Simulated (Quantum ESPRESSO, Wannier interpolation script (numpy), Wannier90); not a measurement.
# FeNi: Hall response at cheaper and tighter settings, part 2 of 3

Cheaper and tighter settings are run for FeNi. Which results move, and what do they cost?

Quantum ESPRESSO and Wannier90; PBE, plane waves, spinors with spin–orbit coupling; Wannier interpolation.

So far. Step 2 (Self-consistent run, Quantum ESPRESSO): The run ends ferromagnetic, in the typed pattern.

## Step 6: Interpolation on dense meshes

Level of this step: Wannier interpolation of PBE plane-wave DFT on spinors with spin-orbit coupling, PseudoDojo norm-conserving fully relativistic potentials; rigid bands, intrinsic parts; majority spin along the axis (Wannier interpolation script (numpy)).

Now the model is summed over the zone. Several meshes show the convergence; the finer ones use the symmetry of the state to skip equivalent points.

A script takes Wannier90's subspace and gauge as they are, with no iterations of its own, and reads the exact spin matrices. Pairs of states closer than 0.02 eV are damped in the spin and orbital sums (the key broadening serves the optics alone). Meshes are rounded to multiples of the Wannier mesh, and the results are averaged over the point group, which imposes its zeros and equalities. The key l_leaves_out drops the listed p shells from the orbital operator. Vectors are given as (σ_yz, σ_zx, σ_xy). The axis is that of the majority spin, which the programs print as a positive magnetization (up less down electrons); the magnetic moment of electrons points against their spin, so papers that count along it give the other sign.

File berry.in:

```
seed = w
model = wannier90
reduce_mesh = true
fermi_energy = 18.03904
temperature = 300
threads = 4
electrons = 18
moments = -0.000 0.000 2.747  0.000 0.000 0.700
meshes = 40 40 24  85 85 51  130 130 78
outer_window = 9.07 67.92
frozen_window = 9.07 20.04
l_leaves_out = 2 5  # p shells of the metals
broadening = 0.1
plane = -0.5 -0.5 -0.0  1 0 0  0 1 0
plane_points = 61
node_window = 0.2
node_mesh = 14
```

On the command line:

```console
python berry.py berry.in
```

What it wrote:

```text
Wannier interpolation of Berry-phase quantities

 bands 74, functions 36, k-points 75 (5 5 3), neighbours 6
 states in the outer window: 64 to 73; frozen: 20 to 23
 subspace: Omega_I = 18.6692 A^2 [...]; least singular value of the projections 2.64e-01; [...]; share on the trial orbitals 0.9803
 total spread 23.7198 A^2
   n      centre (A)                     spread (A^2)
   1    0.4021    0.4122   -0.0253     0.7906
   2    0.4290   -0.4204    0.0169     0.8128
   3    0.0181    0.0166    0.5541     0.7718
   4    0.0110   -0.0132   -0.5901     0.7821
   5   -0.4142    0.3956   -0.0017     0.7880
   6   -0.4233   -0.4263    0.0026     0.8126
[...]
sums are averaged over 16 operations of the point group (8 with time reversal)
 Fermi level of the model for 18 electrons at 300 K: 18.0720 eV (+33 meV from the typed one)
 model ready after 14 s

 anomalous Hall conductivity at the Fermi level (S/cm)
   mesh            T = 0: yz          zx          xy    |  T: yz          zx          xy       seconds   points summed
   40   40   24          0.0         0.0      -191.5  |         0.0         0.0      -172.8      25.5     38400
   85   85   51          0.0         0.0      -168.8  |         0.0         0.0      -178.2      20.3     30375
  130  130   78          0.0         0.0      -165.1  |         0.0         0.0      -158.4      72.3    110250
 mesh 40 40 24: spin Hall z:xy x:yz y:zx      99.8     213.8     185.5; orbital    1536.2    1692.5    1476.3; Nernst   0.000   0.000  -0.384
 mesh 85 85 51: spin Hall z:xy x:yz y:zx     107.3     266.4     182.3; orbital    1520.5    1699.6    1473.7; Nernst   0.000   0.000  -0.483
 mesh 130 130 78: spin Hall z:xy x:yz y:zx     107.7     274.3     196.2; orbital    1526.4    1701.4    1474.5; Nernst   0.000   0.000  -0.369
 largest part removed by the averaging on the shifted mesh 40 40 24 (noise of model and mesh): ahc 12, shc 42, ohc 32

 at the Fermi level, T = 300 K: states below 18.000, density of states 1.280 /eV a cell
 anomalous Nernst conductivity yz zx xy (A/(m K)):     0.000     0.000    -0.369
 plasma energies xx yy zz (eV):    6.698    6.698    6.445
 spin moment of the model (muB):    0.000    0.000    3.354
 orbital moment about the atoms (muB):   0.0000   0.0000   0.1067
 spin Hall conductivity ((hbar/e) S/cm); rows current, columns field
   x         0.0        0.0        0.0
             0.0        0.0      274.3
             0.0     -196.2        0.0
   y         0.0        0.0     -274.3
             0.0        0.0        0.0
           196.2        0.0        0.0
   z         0.0      107.7        0.0
          -107.7        0.0        0.0
             0.0        0.0        0.0
 orbital (atom-centred) Hall conductivity ((hbar/e) S/cm); rows current, columns field
   x         0.0        0.0        0.0
             0.0        0.0     1701.4
             0.0    -1474.5        0.0
   y         0.0        0.0    -1701.4
             0.0        0.0        0.0
          1474.5        0.0        0.0
   z         0.0     1526.4        0.0
         -1526.4        0.0        0.0
             0.0        0.0        0.0
[...]
curvature map on 61 x 61 points: largest |Omega| x y z (A^2)    67980.4    34137.8     4414.8

 touching points of neighbouring bands within 0.2 eV: 3 found (6 s; the search isn't exhaustive)
    k (fractional)              lower band  E-EF (eV)  Chern number
  -0.4886  -0.4862   0.2289       15      -0.163 line or unresolved
   0.2242  -0.2249   0.1345       18       0.014 line or unresolved
  -0.2082   0.2080   0.1774       18      -0.114 line or unresolved

 done after 144 s
```

It took 2.4 min on 4 threads of Arm Neoverse V2, shared host; peak memory 0.49 GiB.

Counting electrons on the dense mesh moves the Fermi energy by +33 meV from the typed one; the mesh and smearing of the self-consistent run and the miss of the model all enter. All sums of the script use the moved value.

The model follows the run's bands within 1.5 eV of the Fermi energy to 31 meV r.m.s. and 234 meV at worst, inside the 50 and 400 meV that were set as limits.

On the meshes from coarse to fine the Hall conductivity along the spin axis at 300 K reads -173, -178 and -158 S/cm. The last step changes it by about 13 %, so the sum is not converged.

On the meshes from coarse to fine the spin Hall component z:xy at 300 K reads 100, 107 and 108 (hbar/e) S/cm. The last step changes it by under 1 %, so at the Fermi energy the sum has settled for this model.

T = 300 K, mesh [130, 130, 78]. Anomalous Hall conductivity, xy against shift of the Fermi energy, zero at the neutral filling:

```
shift of the Fermi energy (eV)  anomalous Hall conductivity, xy (S/cm)
                         -1.50                                     124
                         -1.40                                     710
                         -1.35                                     514
                         -1.25                                    19.5
                         -1.20                                    -519
                         -1.10                                   -2700
                         -1.00                                   -2822
                         -0.95                                   -2645
                         -0.85                                   -2253
                         -0.75                                   -1076
                         -0.70                                    -690
                         -0.60                                    -786
                         -0.55                                    -846
                         -0.45                                    -812
                         -0.35                                    -496
                         -0.30                                    -375
                         -0.20                                    -273
                         -0.10                                    -227
                         -0.05                                    -192
                          0.00                                    -158
                          0.05                                    -139
                          0.10                                    -119
                          0.20                                   -68.9
                          0.30                                   -42.6
                          0.35                                   -12.5
                          0.45                                     117
                          0.55                                     450
                          0.60                                     541
                          0.70                                     469
                          0.75                                     502
                          0.85                                     292
                          0.95                                    29.6
                          1.00                                   -46.7
                          1.10                                     328
                          1.20                                     482
                          1.25                                     280
                          1.35                                    -2.5
                          1.40                                   -12.9
                          1.50                                    99.6
```

T = 300 K, mesh [130, 130, 78]. Spin Hall conductivity, z:xy against shift of the Fermi energy, zero at the neutral filling:

```
shift of the Fermi energy (eV)  spin Hall conductivity, z:xy ((hbar/e) S/cm)
                         -1.50                                          -255
                         -1.40                                          51.9
                         -1.35                                           244
                         -1.25                                           422
                         -1.20                                           606
                         -1.10                                           969
                         -1.00                                           686
                         -0.95                                           524
                         -0.85                                           544
                         -0.75                                           537
                         -0.70                                           481
                         -0.60                                           305
                         -0.55                                           207
                         -0.45                                           144
                         -0.35                                           147
                         -0.30                                           147
                         -0.20                                           133
                         -0.10                                           117
                         -0.05                                           111
                          0.00                                           108
                          0.05                                           103
                          0.10                                            99
                          0.20                                          90.4
                          0.30                                          83.3
                          0.35                                            86
                          0.45                                           122
                          0.55                                           261
                          0.60                                           302
                          0.70                                           382
                          0.75                                           393
                          0.85                                           277
                          0.95                                            65
                          1.00                                          11.9
                          1.10                                           180
                          1.20                                           272
                          1.25                                           181
                          1.35                                          56.2
                          1.40                                          60.2
                          1.50                                            93
```

## Step 7: The state with spin–orbit coupling, Quantum ESPRESSO

The chain is run anew with the cutoff, the self-consistent mesh, the Wannier mesh and the top of the frozen window raised together, so their effects aren't told apart.

Starting order: parallel moments, majority spin along (0.00, 0.00, 1.00).

File scf.in:

```
&control
  calculation = 'scf', prefix = 'w', outdir = './tmp', pseudo_dir = './pseudo'
/
&system
  ibrav = 0, nat = 2, ntyp = 2
  ecutwfc = 83
  occupations = 'smearing', smearing = 'fd', degauss = 0.003675
  nbnd = 55
  noncolin = .true., lspinorb = .true.
  starting_magnetization(1) = 0.262, angle1(1) = 0.0000, angle2(1) = 0.0000
  starting_magnetization(2) = 0.067, angle1(2) = 0.0000, angle2(2) = 0.0000
/
&electrons
  conv_thr = 1e-09, mixing_beta = 0.4, mixing_mode = 'plain', electron_maxstep = 100
/
CELL_PARAMETERS angstrom
 2.53300000 0.00000000 0.00000000
 0.00000000 2.53300000 0.00000000
 0.00000000 0.00000000 3.58200000
ATOMIC_SPECIES
 Fe 1.0 Fe.upf
 Ni 1.0 Ni.upf
ATOMIC_POSITIONS crystal
 Fe 0.00000000 0.00000000 0.00000000
 Ni 0.50000000 0.50000000 0.50000000
K_POINTS automatic
 8 8 6 0 0 0
```

On the command line:

```console
OMP_NUM_THREADS=1 mpirun -n 4 pw.x -nk 4 -in scf.in > scf.out
```

What it wrote:

```text
[excerpt: banner, timings and solver notes left out]
[banner, memory and clock lines left out]
     bravais-lattice index     =            0
     lattice parameter (alat)  =       4.7867  a.u.
     unit-cell volume          =     155.0931 (a.u.)^3
     number of atoms/cell      =            2
     number of atomic types    =            2
     number of electrons       =        34.00
[...]
xc contribution           =     -78.41299912 Ry
     ewald contribution        =    -392.14953150 Ry
     total magnetization       =     0.00    -0.00     3.40 Bohr mag/cell
     absolute magnetization    =     3.71 Bohr mag/cell
     convergence has been achieved in  13 iterations
     XML data file, charge density, pseudopotentials, collected wavefunctions
                                        0.00s GPU  (     650 calls)
                                        0.00s GPU  (     650 calls)
[key lines of the parts left out:]
!    total energy              =    -586.19191205 Ry
the Fermi energy is    18.0052 ev
```

It took 56 s on 4 MPI ranks.

Numbers from this step:

```yaml
fermi_energy: 18.01 eV
magnetization: 0, 0, 3.4 μB
absolute_magnetization: 3.71 μB
```

The run ends ferromagnetic, in the typed pattern.

Against the run before, the free energy moves by -233 meV an atom.

## Step 8: Subspace and localisation

Wannier90 is run for this member, with up to 200 localisation steps.

File w.win:

```
num_wann = 36
num_bands = 74
exclude_bands = 1-16
dis_win_max = 69.99
dis_froz_max = 21.01
dis_num_iter = 200
dis_conv_tol = 1e-7
dis_mix_ratio = 0.8
num_iter = 200
conv_tol = 1e-6
conv_window = 4
num_print_cycles = 50
guiding_centres = true
spinors = true
spn_formatted = true
write_u_matrices = true
begin projections
f=0.000000,0.000000,0.000000:s;p;d
f=0.500000,0.500000,0.500000:s;p;d
end projections
begin unit_cell_cart
ang
 2.53300000 0.00000000 0.00000000
 0.00000000 2.53300000 0.00000000
 0.00000000 0.00000000 3.58200000
end unit_cell_cart
begin atoms_frac
Fe 0.00000000 0.00000000 0.00000000
Ni 0.50000000 0.50000000 0.50000000
end atoms_frac
mp_grid = 5 5 4
begin kpoints
 0.0000000000 0.0000000000 0.0000000000
 0.0000000000 0.0000000000 0.2500000000
 0.0000000000 0.0000000000 0.5000000000
 ... (the rest of the uniform mesh)
end kpoints
```

On the command line:

```console
OMP_NUM_THREADS=1 mpirun -n 4 wannier90.x w > wannier90.out
```

What it wrote:

```text
[excerpt: banners, tables of k-points and intermediate centres left out]
                                    SYSTEM
                                    ------
                              Lattice Vectors (Ang)
                    a_1     2.533000   0.000000   0.000000
                    a_2     0.000000   2.533000   0.000000
                    a_3     0.000000   0.000000   3.582000
                   Unit Cell Volume:      22.98243  (Ang^3)
                        Reciprocal-Space Vectors (Ang^-1)
                    b_1     2.480531   0.000000   0.000000
[...]
 All done: wannier90 exiting
```

Numbers from this step:

```yaml
gauge_invariant_spread: 18.64 Å²
diagonal_spread: 0.005305 Å²
off_diagonal_spread: 5.313 Å²
total_spread: 23.96 Å²
```

Interpolated by postw90 (geninterp) along a path through the zone, the model misses the run's bands near the Fermi energy by 19 meV r.m.s. (176 meV at most).

[end of part 2 of 3]

[Logs and program files are shortened in this print: banners, set-up blocks, solver, clock and traceback lines can be left out without a mark of their own.]

[Logs are printed without paths, hosts, clocks, repeated set-up lines and the standing remarks that a program may print on its own settings, such as how far it seeks lower states.]

[Hosts, paths, dates, database ids (printed as entryN), source tags and the programs' standing remarks are cut or masked in the printed files.]

[Where a cell is said to come from a database of computed structures, the database is the Materials Project.]

[Lattice constants of own cells that a recipe calls measured were typed without a cited source.]

[This study's Quantum ESPRESSO runs used version 7.5.]
